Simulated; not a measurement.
## PrSn3: which magnetic order is lowest

Aim: find out whether PrSn3 carries moments, and which collinear order costs least.

Program: an electronic-structure code. Level of theory: r²SCAN; plane-wave spin-polarised DFT, collinear, default PAW files, self-consistent single point. Results are calculated unless marked as measured.

In doubt: a part-filled 4f shell, where there is one, can sit in one of many states, so energies may not be the lowest and differences between runs may mislead.

## Step 1: The starting structure

Symmetry: Pm-3m, No. 221, cubic system. The conventional cell has a = 4.716 Å, b = 4.716 Å, c = 4.716 Å, α = 90.00°, β = 90.00°, γ = 90.00°. Nearest to Pr lie 12 Sn at 3.33 Å. Sn has 4 Pr at 3.33 Å and 8 Sn at 3.33 Å nearest. Farther neighbours are not listed.

## Step 2: Order 1, typed as ferro +

A self-consistent run from these starting moments shows which magnetic state they lead to.

All moments start parallel, the simplest order.

File input.yaml:

```yaml
crystal:
  lattice:
    - [4.716, 0.0, 0.0]
    - [0.0, 4.716, 0.0]
    - [0.0, 0.0, 4.716]
  atoms:
    - { symbol: Pr, position: [0.0, 0.0, 0.0], spin: 2.0 }
    - { symbol: Sn, position: [0.0, 0.5, 0.5] }
    - { symbol: Sn, position: [0.5, 0.0, 0.5] }
    - { symbol: Sn, position: [0.5, 0.5, 0.0] }
magnetization:
  spin_polarized: true
kpoints:
  mp_grid: { grid: [8, 8, 8] }
hamiltonian:
  xc: r2scan
scf:
  occupations: { method: fermi_dirac, width: 0.15 }
  lower_state_search: "off"
checkpoint:
  write: ground.run
  compress: false
  write_wavefunctions: false
  write_every: 100000
```

Started as:

```console
$ dft run input.yaml --threads 2 --pin off --max-ram 5120MiB --backend cpu --events-out ev --progress --plain --runs-dir out
```

Numbers of over 12 decimals in the logs are rounded to 6 here.

Output:

```text
band count auto-derived: 37, from the close of a first SCF at 35 (N_el = 55.0; filled up to band 28; 35 by the electrons, moments and atoms)
Engine: dft, aarch64-unknown-linux-gnu
Pseudopotentials: kind: paw
Pseudopotential: Pr, paw, valence charge 13, recommended cutoff 500 eV (meta_gga), Pr.paw
Pseudopotential: Sn, paw, valence charge 14, recommended cutoff 500 eV (meta_gga), Sn.paw
Functional definition: r2SCAN
  parameter k0 = 0.174
  parameter k1 = 0.065
  parameter a1 = 4.9479
  exchange = r2scan_x(k0 = k0, k1 = k1, a1 = a1)
  correlation = r2scan_c
Crystal: 4 atoms, lattice volume = 104.887 Å³
Basis set: ecut = 500 eV, 2601 PW (Γ), exchange–correlation on 144×144×144 points (64 copies of the dense FFT grid, shifted against one another)
Bands: 35, of which v1, the nominal top of the filled ones, is band 28 counted from 1 (27 counted from 0)
Symmetry: 48 space group operations
Space group: Pm-3m (ITA 221), of the structure as read, at distance tolerance 4.7e-5 Å
Magnetic group: BNS 221.92 (UNI 1594), of the structure as read, at distance tolerance 4.7e-5 Å
k-points: 35 of 512
Non-local potential: Pr, projectors of the file, l = 0: 3, l = 1: 2, l = 2: 2, l = 3: 3
Non-local potential: Sn, projectors of the file, l = 0: 2, l = 1: 2, l = 2: 2, l = 3: 2
PAW form: soft (Blöchl's): semilocal exchange-correlation on the pseudo side does not see the compensation charge
PAW frozen core: Pr, regenerated for the run's functional (the file was generated under x = pbe(κ = 0.804, μ = 0.219515), c = pbe(β = 0.066725))
PAW frozen core: Sn, regenerated for the run's functional (the file was generated under x = pbe(κ = 0.804, μ = 0.219515), c = pbe(β = 0.066725))
PAW one-centre angular grid: Pr, 2702 points (default); XC on 160 Gauss nodes
PAW one-centre angular grid: Sn, 590 points (default); XC on 249 of its mesh's 2787 points in the sphere
Initial density: superposition of atomic densities (chi_scale 0.1, normalization cell, long waves kept (reshape's long-wave potential 0.00 eV rms))
Starting moments: Σ|m| = 2 μB on 1 of 4 sites
Initial wavefunctions: pseudopotential atomic-orbital guess
Functional: x = r2scan, c = r2scan; τ floored in thin density (d = 2e-4 eV/Å³)
SCF iter   1: F=-24982.360668 eV  HF=-25069.937761 eV  |F-HF|=8.76e1  |Δ(HF+E_count)|=         —  Δρ=2.72e-1 (↑2.72e-1 ↓5.12e-2)  dr2=9.00e1  dr2_τ=8.08e-2  dr2_m=2.36e1  M=4.996 μB ∫|m|=5.059 μB  β_m=1.00  ethr=3.10e-3  ⟨swp⟩=5.8  Hψ=9127  notcnv=0
preconditioner: auto → Kerker (q_TF=auto, 2.450 Å⁻¹)  [metal: Δε(μ)=0.005 eV  Ē_g=14.442 eV  σ=0.150 eV  W_gap=0.01  n_scr=26 (ndim 8)  ℏωp=26.4 eV  f_vac=0.000  D(μ)=9.88/eV (n_scr^D=122)]
spin=Collinear: Kerker preconditioning applied to the charge; magnetization (m = ρ↑ − ρ↓) channel mixes plain (no charge-response kernel on spin).
SCF iter   2: F=-25024.540409 eV  HF=-25072.959612 eV  |F-HF|=4.84e1  |Δ(HF+E_count)|=    3.02e0  Δρ=2.01e-1 (↑2.01e-1 ↓2.74e-2)  dr2=4.97e1  dr2_τ=3.51e-1  dr2_m=9.31e0  M=0.320 μB ∫|m|=0.442 μB  β_m=0.30  ethr=3.10e-3  ⟨swp⟩=7.9  Hψ=8590  notcnv=0  defer=25  κ⁻¹=1.0e0(r=1)
SCF iter   3: F=-25051.085770 eV  HF=-25066.466049 eV  |F-HF|=1.54e1  |Δ(HF+E_count)|=    6.49e0  Δρ=1.09e-1 (↑1.09e-1 ↓2.79e-2)  dr2=1.65e1  dr2_τ=7.42e-2  dr2_m=2.24e0  M=0.875 μB ∫|m|=0.993 μB  β_m=0.30  ethr=3.10e-3  ⟨swp⟩=5.3  Hψ=7400  notcnv=0  defer=1  κ⁻¹=8.6e-5(r=2)
SCF iter   4: F=-23370.949502 eV  HF=-25218.011389 eV  |F-HF|=1.85e3  |Δ(HF+E_count)|=    1.52e2  Δρ=6.04e-1 (↑5.37e-1 ↓6.04e-1)  dr2=1.58e3  dr2_τ=9.91e-1  dr2_m=1.53e0  M=0.058 μB ∫|m|=0.130 μB  β_m=0.30  ethr=3.10e-3  ⟨swp⟩=5.8  Hψ=10329  notcnv=0  defer=2  κ⁻¹=3.5e-6(r=3)
SCF iter   5: F=-25002.563463 eV  HF=-25068.726297 eV  |F-HF|=6.62e1  |Δ(HF+E_count)|=    1.49e2  Δρ=2.62e-1 (↑2.62e-1 ↓4.23e-2)  dr2=6.83e1  dr2_τ=1.01e0  dr2_m=2.17e1  M=4.415 μB ∫|m|=4.471 μB  β_m=1.00  ethr=3.10e-3  ⟨swp⟩=6.5  Hψ=9532  notcnv=0  defer=60  κ⁻¹=1.9e-6(r=4)
SCF iter   6: F=-25053.120827 eV  HF=-25066.456638 eV  |F-HF|=1.33e1  |Δ(HF+E_count)|=    2.27e0  Δρ=1.03e-1 (↑1.03e-1 ↓2.14e-2)  dr2=1.27e1  dr2_τ=2.56e-1  dr2_m=2.98e0  M=1.046 μB ∫|m|=1.164 μB  β_m=0.30  ethr=3.10e-3  ⟨swp⟩=5.9  Hψ=7508  notcnv=0  defer=9  κ⁻¹=1.1e-6(r=5)
SCF iter   7: F=-25055.213093 eV  HF=-25066.606614 eV  |F-HF|=1.14e1  |Δ(HF+E_count)|=   1.50e-1  Δρ=8.08e-2 (↑8.08e-2 ↓1.99e-2)  dr2=1.06e1  dr2_τ=3.28e-2  dr2_m=1.33e0  M=1.092 μB ∫|m|=1.199 μB  β_m=0.30  ethr=3.10e-3  ⟨swp⟩=2.6  Hψ=3822  notcnv=0  defer=8  κ⁻¹=3.9e-7(r=6)
SCF iter   8: F=-25064.053403 eV  HF=-25066.228638 eV  |F-HF|=2.18e0  |Δ(HF+E_count)|=   3.78e-1  Δρ=2.45e-2 (↑2.45e-2 ↓2.13e-2)  dr2=1.96e0  dr2_τ=8.77e-3  dr2_m=1.19e-1  M=1.662 μB ∫|m|=1.755 μB  β_m=1.00  ethr=3.10e-3  ⟨swp⟩=3.4  Hψ=4153  notcnv=0  defer=4  κ⁻¹=2.2e-7(r=7)
SCF iter   9: F=-25062.591159 eV  HF=-25066.557214 eV  |F-HF|=3.97e0  |Δ(HF+E_count)|=   3.29e-1  Δρ=3.19e-2 (↑3.19e-2 ↓2.11e-2)  dr2=3.46e0  dr2_τ=4.21e-3  dr2_m=3.14e-2  M=1.478 μB ∫|m|=1.568 μB  β_m=0.30  ethr=3.10e-3  ⟨swp⟩=2.5  Hψ=3371  notcnv=0  defer=1  κ⁻¹=1.5e-8(r=8)
SCF iter  10: F=-25061.523470 eV  HF=-25066.695181 eV  |F-HF|=5.17e0  |Δ(HF+E_count)|=   1.38e-1  Δρ=3.73e-2 (↑3.73e-2 ↓2.33e-2)  dr2=4.55e0  dr2_τ=5.34e-3  dr2_m=5.00e-2  M=1.387 μB ∫|m|=1.479 μB  β_m=1.20  ethr=3.10e-3  ⟨swp⟩=2.4  Hψ=3205  notcnv=0  defer=5
[...]
spin-set hold released at iteration 10 (site moments contracting): the magnetisation degrees of freedom join the quasi-Newton model from the next iteration; the mixer history was flushed
[...]
SCF iter  20: F=-25066.993902 eV  HF=-25066.993868 eV  |F-HF|=3.37e-5  |Δ(HF+E_count)|=   7.33e-5  Δρ=7.89e-5 (↑7.89e-5 ↓5.50e-5)  dr2=1.44e-5  dr2_τ=1.03e-7  dr2_m=1.27e-6  M=2.374 μB ∫|m|=2.468 μB  β_m=1.20  ethr=1.27e-6  ⟨swp⟩=1.8  Hψ=3845  notcnv=0  κ⁻¹=1.3e-6(r=8)
SCF iter  21: F=-25066.993910 eV  HF=-25066.993908 eV  |F-HF|=2.68e-6  |Δ(HF+E_count)|=   3.97e-5  Δρ=7.86e-5 (↑7.86e-5 ↓4.18e-5)  dr2=6.70e-6  dr2_τ=2.69e-8  dr2_m=1.01e-6  M=2.375 μB ∫|m|=2.470 μB  β_m=1.20  ethr=2.61e-8  ⟨swp⟩=2.5  Hψ=4092  notcnv=0  κ⁻¹=7.2e-7(r=8)
SCF iter  22: F=-25066.993896 eV  HF=-25066.993912 eV  |F-HF|=1.63e-5  |Δ(HF+E_count)|=   4.42e-6  Δρ=1.36e-4 (↑1.36e-4 ↓1.30e-5)  dr2=2.30e-5  dr2_τ=3.19e-8  dr2_m=4.42e-6  M=2.376 μB ∫|m|=2.471 μB  β_m=1.20  ethr=1.22e-8  ⟨swp⟩=2.2  Hψ=4499  notcnv=0  κ⁻¹=2.7e-7(r=8)
SCF iter  23: F=-25066.993912 eV  HF=-25066.993911 eV  |F-HF|=6.88e-7  |Δ(HF+E_count)|=   9.71e-7  Δρ=1.11e-5 (↑1.11e-5 ↓7.60e-6)  dr2=1.26e-7  dr2_τ=2.32e-9  dr2_m=2.22e-8  M=2.375 μB ∫|m|=2.470 μB  β_m=1.20  ethr=1.22e-8  ⟨swp⟩=2.2  Hψ=4520  notcnv=0  defer=1  κ⁻¹=1.3e-6(r=8)
SCF iter  24: F=-25066.993912 eV  HF=-25066.993912 eV  |F-HF|=3.35e-7  |Δ(HF+E_count)|=   4.61e-7  Δρ=1.19e-5 (↑1.19e-5 ↓5.22e-6)  dr2=1.55e-7  dr2_τ=1.11e-9  dr2_m=2.62e-8  M=2.375 μB ∫|m|=2.470 μB  β_m=1.20  ethr=1.82e-10  ⟨swp⟩=8.2  Hψ=9240  notcnv=0  κ⁻¹=3.4e-7(r=8)
SCF iter  25: F=-25066.993912 eV  HF=-25066.993912 eV  |F-HF|=4.18e-8  |Δ(HF+E_count)|=   4.03e-7  Δρ=2.32e-6 (↑2.32e-6 ↓2.06e-6)  dr2=7.86e-9  dr2_τ=1.80e-10  dr2_m=5.33e-10  M=2.375 μB ∫|m|=2.470 μB  ethr=1.82e-10  ⟨swp⟩=1.0  Hψ=7245  notcnv=0
SCF 1, on 35 bands, converged in 25 iterations: F = -25066.993912 eV; the run's SCF on all bands comes behind
  greatest PAW one-centre occupation: 0.991 electrons in one spin orbital (limit 2), on the Sn atom at site 2 (counted from 0), in its partial waves of l = 2
The result of the SCF on 35 bands, without forces or a stress, told ahead of the SCF on all bands, whose result is the run's:
SCF converged after 25 iterations
Magnetization: 2.3747 μB (28.6874 up, 26.3126 down)
Absolute magnetization: 2.4640 μB (∫|ρ↑−ρ↓|, with the PAW one-centre terms)
Spin contamination: 0.1553 ħ² per cell (⟨S²⟩ above its minimum at these occupations)
Per-site moments (μB) at R_I (Å): [(2.293443, 1.375570), (0.00110831, 1.375570), (0.00110831, 1.375570), (0.00110831, 1.375570)]
Free energy (F): -25066.993912 eV
Harris-Foulkes:  -25066.993912 eV  (|F-HF|=4.18e-8)
Internal energy: -25066.736672 eV  (E = F + TS)
E sigma→0 (E₀):  -25066.865292 eV
Entropy (-TS):   -0.257240 eV (-64.310 meV/atom)
Fermi energy:    12.717687 eV
--- Per-component energies (eV) ---
  E_band       = -214.775095
  E_kinetic    = 899.729612
  E_local      = -2872.420514  (includes V_loc(G=0)·N_el)
  E_nonlocal   = -26.592744
  E_hartree    = 1713.472370
  E_xc         = -1340.801172
  E_vxc        = -587.055423  (∫ρ·V_xc dr)
  E_paw        = -18146.394326  (= ΣΔE_a)
  E_vpaw       = -1089.433203  (= ΣTr[D̂ρ^β])
  E_aug_tail   = -0.000001  (compensation charges beyond the density's cutoff)
  E_vtau       = 34.053821  (kinetic-family band-sum trace: ∫τ·v_τ [+ j·A + Jᵃ·Aᵃ] dr)
  E_ewald      = -5296.042169
  E_core_change = 2.312272  (= ΣΔE_core)
  E_smearing   = -0.257240  (= −TS)
  E_closure    = 0.000000  (closes the sum)
  Σ components = -25066.993912   (vs F -25066.993912, Δ=0.00e0)
--- Band table (eV; the first three rows and the last of 70) ---
  k-point 0 ↑: bands = [... 24 lower, 9.7365, 12.0716, 12.0716, 12.0716, 14.3339, 14.3339, 14.3339, 14.4164, ... 3 higher]
  k-point 1 ↑: bands = [... 24 lower, 10.1863, 11.9806, 12.0436, 12.0436, 13.7900, 13.7985, 13.7985, 14.3154, ... 3 higher]
  k-point 2 ↑: bands = [... 24 lower, 11.0866, 11.5703, 11.9856, 11.9856, 12.9345, 13.3082, 13.3082, 14.2728, ... 3 higher]
  k-point 34 ↓: bands = [... 24 lower, 9.5905, 9.5905, 15.1181, 15.1181, 15.1181, 15.2522, 15.6481, 15.6524, ... 3 higher]
Of that result alone: this state was not tested for a lower state beside it, because the mixer in use, unlike msr1, does not test its closes by its own steps (another_mixer; see scf.mixing.algorithm and scf.lower_state_search)
Bands: 37, of which v1, the nominal top of the filled ones, is band 28 counted from 1 (27 counted from 0)
Initial density: handed on by an earlier stage of this run
Starting moments: Σ|m| = 2 μB on 1 of 4 sites; this step starts from the density that it was given
iter 1 solved again at ethr=2.94e-7 eV; its pass at ethr=3.10e-3 eV (dr2=1.62e-4 eV) is discarded
SCF iter   1: F=-25066.993913 eV  HF=-25066.993913 eV  |F-HF|=4.16e-8  |Δ(HF+E_count)|=         —  Δρ=2.17e-6 (↑2.17e-6 ↓2.14e-6)  dr2=7.45e-9  dr2_τ=2.09e-10  dr2_m=4.58e-10  M=2.375 μB ∫|m|=2.470 μB  β_m=1.20  ethr=2.94e-7  ⟨swp⟩=3.2  Hψ=17290  notcnv=0
eigensolver tolerance schedule: the retry pair's looser diagonalisation over-reported the residual by 21712.63 of it (diagonalisation noise at an unbounded share of the residual, at the tolerance the schedule requests for it); recorded, not acted on — ethr = c·dr2/N_el stays at c = 1.0e-1
preconditioner: auto → Kerker (q_TF=auto, 2.450 Å⁻¹)  [metal: Δε(μ)=0.018 eV  Ē_g=17.970 eV  σ=0.150 eV  W_gap=0.03  n_scr=26 (ndim 8)  ℏωp=26.4 eV  f_vac=0.000  D(μ)=3.48/eV (n_scr^D=26)]
spin=Collinear: Kerker preconditioning applied to the charge; magnetization (m = ρ↑ − ρ↓) channel mixes plain (no charge-response kernel on spin).
SCF iter   2: F=-25066.993912 eV  HF=-25066.993912 eV  |F-HF|=2.16e-8  |Δ(HF+E_count)|=   9.14e-7  Δρ=3.32e-6 (↑3.32e-6 ↓1.53e-6)  dr2=1.19e-8  dr2_τ=8.25e-11  dr2_m=1.92e-9  M=2.375 μB ∫|m|=2.470 μB  β_m=1.20  ethr=1.35e-11  ⟨swp⟩=6.3  Hψ=10037  notcnv=0  κ⁻¹=1.0e0(r=1)
SCF iter   3: F=-25066.993912 eV  HF=-25066.993912 eV  |F-HF|=2.11e-8  |Δ(HF+E_count)|=   3.38e-9  Δρ=2.64e-6 (↑2.64e-6 ↓1.50e-6)  dr2=8.79e-9  dr2_τ=7.41e-11  dr2_m=8.35e-10  M=2.375 μB ∫|m|=2.470 μB  ethr=1.35e-11  ⟨swp⟩=1.0  Hψ=5529  notcnv=0
SCF 2 converged in 3 iterations: F = -25066.993912 eV  dr2 = 8.79e-9
this state was not tested for a lower state beside it, because the mixer in use, unlike msr1, does not test its closes by its own steps (another_mixer; see scf.mixing.algorithm and scf.lower_state_search)
SCF converged after 28 iterations (25 of them on 35 bands)
Magnetization: 2.3747 μB (28.6873 up, 26.3127 down)
Absolute magnetization: 2.4640 μB (∫|ρ↑−ρ↓|, with the PAW one-centre terms)
Spin contamination: 0.1553 ħ² per cell (⟨S²⟩ above its minimum at these occupations)
Per-site moments (μB) at R_I (Å): [(2.293414, 1.375570), (0.00110626, 1.375570), (0.00110626, 1.375570), (0.00110626, 1.375570)]
Free energy (F): -25066.993912 eV
Harris-Foulkes:  -25066.993912 eV  (|F-HF|=2.11e-8)
Internal energy: -25066.736665 eV  (E = F + TS)
E sigma→0 (E₀):  -25066.865288 eV
Entropy (-TS):   -0.257248 eV (-64.312 meV/atom)
Fermi energy:    12.717700 eV
--- Per-component energies (eV) ---
  E_band       = -214.774715
  E_kinetic    = 899.730394
  E_local      = -2872.418224  (includes V_loc(G=0)·N_el)
  E_nonlocal   = -26.594742
  E_hartree    = 1713.470671
  E_xc         = -1340.801611
  E_vxc        = -587.056043  (∫ρ·V_xc dr)
  E_paw        = -18146.393254  (= ΣΔE_a)
  E_vpaw       = -1089.432090  (= ΣTr[D̂ρ^β])
  E_aug_tail   = -0.000001  (compensation charges beyond the density's cutoff)
  E_vtau       = 34.053857  (kinetic-family band-sum trace: ∫τ·v_τ [+ j·A + Jᵃ·Aᵃ] dr)
  E_ewald      = -5296.042169
  E_core_change = 2.312272  (= ΣΔE_core)
  E_smearing   = -0.257248  (= −TS)
  E_closure    = 0.000000  (closes the sum)
  Σ components = -25066.993912   (vs F -25066.993912, Δ=0.00e0)
--- Band table (eV; the first three rows and the last of 70) ---
  k-point 0 ↑: bands = [... 24 lower, 9.7365, 12.0716, 12.0716, 12.0716, 14.3338, 14.3338, 14.3338, 14.4164, ... 5 higher]
  k-point 1 ↑: bands = [... 24 lower, 10.1863, 11.9806, 12.0437, 12.0437, 13.7900, 13.7985, 13.7985, 14.3153, ... 5 higher]
  k-point 2 ↑: bands = [... 24 lower, 11.0866, 11.5703, 11.9856, 11.9856, 12.9346, 13.3082, 13.3082, 14.2728, ... 5 higher]
  k-point 34 ↓: bands = [... 24 lower, 9.5905, 9.5905, 15.1180, 15.1180, 15.1180, 15.2521, 15.6480, 15.6523, ... 5 higher]
```

It took 84 s on 2 threads of Arm Neoverse V2, shared host; peak memory 0.7 GiB.

Reading the cycles: dr2 is the Hartree energy of the density residual (eV), the measure of convergence; HF is the Harris–Foulkes estimate of the energy, which meets the free energy F at convergence.

Site moment by atom:

| atom | site moment (μB) |
| --- | --- |
| Pr1 | 2.29 |
| Sn2 | 0.00 |
| Sn3 | 0.00 |
| Sn4 | 0.00 |

The run ends ferromagnetic, with moments up to 2.29 μB.

## Step 3: Start 2: antiferro q=(0,0,1/2) +−

Wavevectors q are in fractions of the reciprocal vectors of the first cell as typed.

Now an order with opposed moments, at the same cutoff and smearing.

This order needs a doubled cell of 8 atoms.

input.yaml, the sections that differ from step 2:

```yaml
crystal:
  lattice:
    - [4.716, 0.0, 0.0]
    - [0.0, 4.716, 0.0]
    - [0.0, 0.0, 9.432]
  atoms:
    - { symbol: Pr, position: [0.0, 0.0, 0.0], spin: 2.0 }
    - { symbol: Pr, position: [0.0, 0.0, 0.5], spin: -2.0 }
    - { symbol: Sn, position: [0.0, 0.5, 0.25] }
    - { symbol: Sn, position: [0.0, 0.5, 0.75] }
    - { symbol: Sn, position: [0.5, 0.0, 0.25] }
    - { symbol: Sn, position: [0.5, 0.0, 0.75] }
    - { symbol: Sn, position: [0.5, 0.5, 0.0] }
    - { symbol: Sn, position: [0.5, 0.5, 0.5] }
kpoints:
  mp_grid: { grid: [8, 8, 4] }
output:
  write_density: true
  write_potential: true
  elf: true
  volumetric_format: npy
# magnetization, hamiltonian, scf, checkpoint: as in step 2
```

Output:

```text
[...]
Crystal: 8 atoms, lattice volume = 209.774 Å³
Basis set: ecut = 500 eV, 5267 PW (Γ), exchange–correlation on 144×144×288 points (64 copies of the dense FFT grid, shifted against one another)
Bands: 69, of which v1, the nominal top of the filled ones, is band 55 counted from 1 (54 counted from 0)
Symmetry: 16 space group operations
[...]
k-points: 45 of 256
[...]
Starting moments: Σ|m| = 4 μB on 2 of 8 sites
Starting magnetic order: antiferromagnet; a translation exchanges its spin sublattices: spin-degenerate at every k-point
[...]
SCF iter   1: F=-49965.915965 eV  HF=-50139.872307 eV  |F-HF|=1.74e2  |Δ(HF+E_count)|=         —  Δρ=1.95e-1 (↑1.95e-1 ↓1.95e-1)  dr2=1.79e2  dr2_τ=1.61e-1  dr2_m=4.64e1  M=0.000 μB ∫|m|=10.047 μB  β_m=1.00  ethr=3.10e-3  ⟨swp⟩=6.1  Hψ=10819  notcnv=0
[...]
SCF iter  27: F=-50134.028425 eV  HF=-50134.028425 eV  |F-HF|=1.60e-10  |Δ(HF+E_count)|=   8.13e-9  Δρ=6.19e-7 (↑6.19e-7 ↓6.19e-7)  dr2=1.58e-9  dr2_τ=1.10e-11  dr2_m=3.47e-10  M=0.000 μB ∫|m|=5.227 μB  ethr=4.33e-11  ⟨swp⟩=3.9  Hψ=7329  notcnv=0
SCF 1, on 69 bands, converged in 27 iterations: F = -50134.028425 eV; the run's SCF on all bands comes behind
[...]
SCF converged after 27 iterations
Magnetization: 0.0000 μB (55.0000 up, 55.0000 down)
Absolute magnetization: 5.2232 μB (∫|ρ↑−ρ↓|, with the PAW one-centre terms)
[...]
Per-site moments (μB) at R_I (Å): [(2.334427, 1.375570), (-2.334427, 1.375570), (-1.0214644657497711e-16, 1.375570), (9.617230204915927e-17, 1.375570), (-8.2847252714134e-17, 1.375570), (7.687310818831621e-17, 1.375570), (-0.00108677, 1.375570), (0.00108677, 1.375570)]
Free energy (F): -50134.028425 eV
[...]
Internal energy: -50133.524264 eV  (E = F + TS)
E sigma→0 (E₀):  -50133.776345 eV
Entropy (-TS):   -0.504162 eV (-63.020 meV/atom)
Fermi energy:    12.694582 eV
[...]
--- Band table (eV; the first three rows and the last of 90) ---
  k-point 0 ↑: bands = [... 51 lower, 12.0239, 12.2691, 12.7778, 12.7778, 13.4228, 13.4752, 14.3550, 14.3550, ... 10 higher]
  k-point 1 ↑: bands = [... 51 lower, 12.0181, 12.2111, 12.2300, 12.7804, 12.7804, 13.5791, 13.7616, 13.7616, ... 10 higher]
  k-point 2 ↑: bands = [... 51 lower, 11.8862, 12.0151, 12.0151, 12.7949, 12.7949, 12.9696, 13.4368, 13.4368, ... 10 higher]
  k-point 44 ↓: bands = [... 51 lower, 10.1299, 12.3385, 12.3385, 12.3559, 14.1290, 14.1290, 14.1719, 14.7974, ... 10 higher]
[...]
Bands: 72, of which v1, the nominal top of the filled ones, is band 55 counted from 1 (54 counted from 0)
[...]
SCF iter   3: F=-50134.028425 eV  HF=-50134.028425 eV  |F-HF|=4.73e-10  |Δ(HF+E_count)|=  6.55e-11  Δρ=3.67e-7 (↑3.67e-7 ↓3.67e-7)  dr2=2.95e-10  dr2_τ=7.22e-11  dr2_m=9.56e-11  M=0.000 μB ∫|m|=5.227 μB  ethr=3.02e-12  ⟨swp⟩=1.0  Hψ=7071  notcnv=0
SCF 2 converged in 3 iterations: F = -50134.028425 eV  dr2 = 2.95e-10
[...]
SCF converged after 30 iterations (27 of them on 69 bands)
Magnetization: 0.0000 μB (55.0000 up, 55.0000 down)
Absolute magnetization: 5.2233 μB (∫|ρ↑−ρ↓|, with the PAW one-centre terms)
[...]
Per-site moments (μB) at R_I (Å): [(2.334434, 1.375570), (-2.334434, 1.375570), (-8.017798721718362e-17, 1.375570), (7.420383943755262e-17, 1.375570), (-6.777982643058518e-17, 1.375570), (6.180567865095407e-17, 1.375570), (-0.00108667, 1.375570), (0.00108667, 1.375570)]
Free energy (F): -50134.028425 eV
[...]
Internal energy: -50133.524267 eV  (E = F + TS)
E sigma→0 (E₀):  -50133.776346 eV
Entropy (-TS):   -0.504159 eV (-63.020 meV/atom)
Fermi energy:    12.694578 eV
[...]
--- Band table (eV; the first three rows and the last of 90) ---
  k-point 0 ↑: bands = [... 51 lower, 12.0239, 12.2691, 12.7778, 12.7778, 13.4228, 13.4752, 14.3550, 14.3550, ... 13 higher]
  k-point 1 ↑: bands = [... 51 lower, 12.0181, 12.2111, 12.2300, 12.7804, 12.7804, 13.5791, 13.7616, 13.7616, ... 13 higher]
  k-point 2 ↑: bands = [... 51 lower, 11.8862, 12.0151, 12.0151, 12.7949, 12.7949, 12.9696, 13.4368, 13.4368, ... 13 higher]
  k-point 44 ↓: bands = [... 51 lower, 10.1299, 12.3385, 12.3385, 12.3559, 14.1290, 14.1290, 14.1719, 14.7974, ... 13 higher]
```

It took 3 min on 2 threads; peak memory 1.5 GiB; 5.7 min of CPU time.

Site moment by atom:

| atom | site moment (μB) |
| --- | --- |
| Pr1 | 2.33 |
| Pr2 | -2.33 |
| Sn3 | 0.00 |
| Sn4 | 0.00 |
| Sn5 | 0.00 |
| Sn6 | 0.00 |
| Sn7 | 0.00 |
| Sn8 | 0.00 |

The run ends antiferromagnetic, with moments up to 2.33 μB, 5.08 meV an atom below the first run in free energy.

(Continued in part 2 of 2.)

[Logs and program files are shortened in this print: banners, set-up blocks, solver, clock and traceback lines can be left out without a mark of their own.]

[Logs are printed without paths, hosts, clocks, repeated set-up lines and the standing remarks that a program may print on its own settings, such as how far it seeks lower states.]

[Hosts, paths, dates, database ids (printed as entryN), source tags and the programs' standing remarks are cut or masked in the printed files.]

[Where a cell is said to come from a database of computed structures, the database is the Materials Project.]
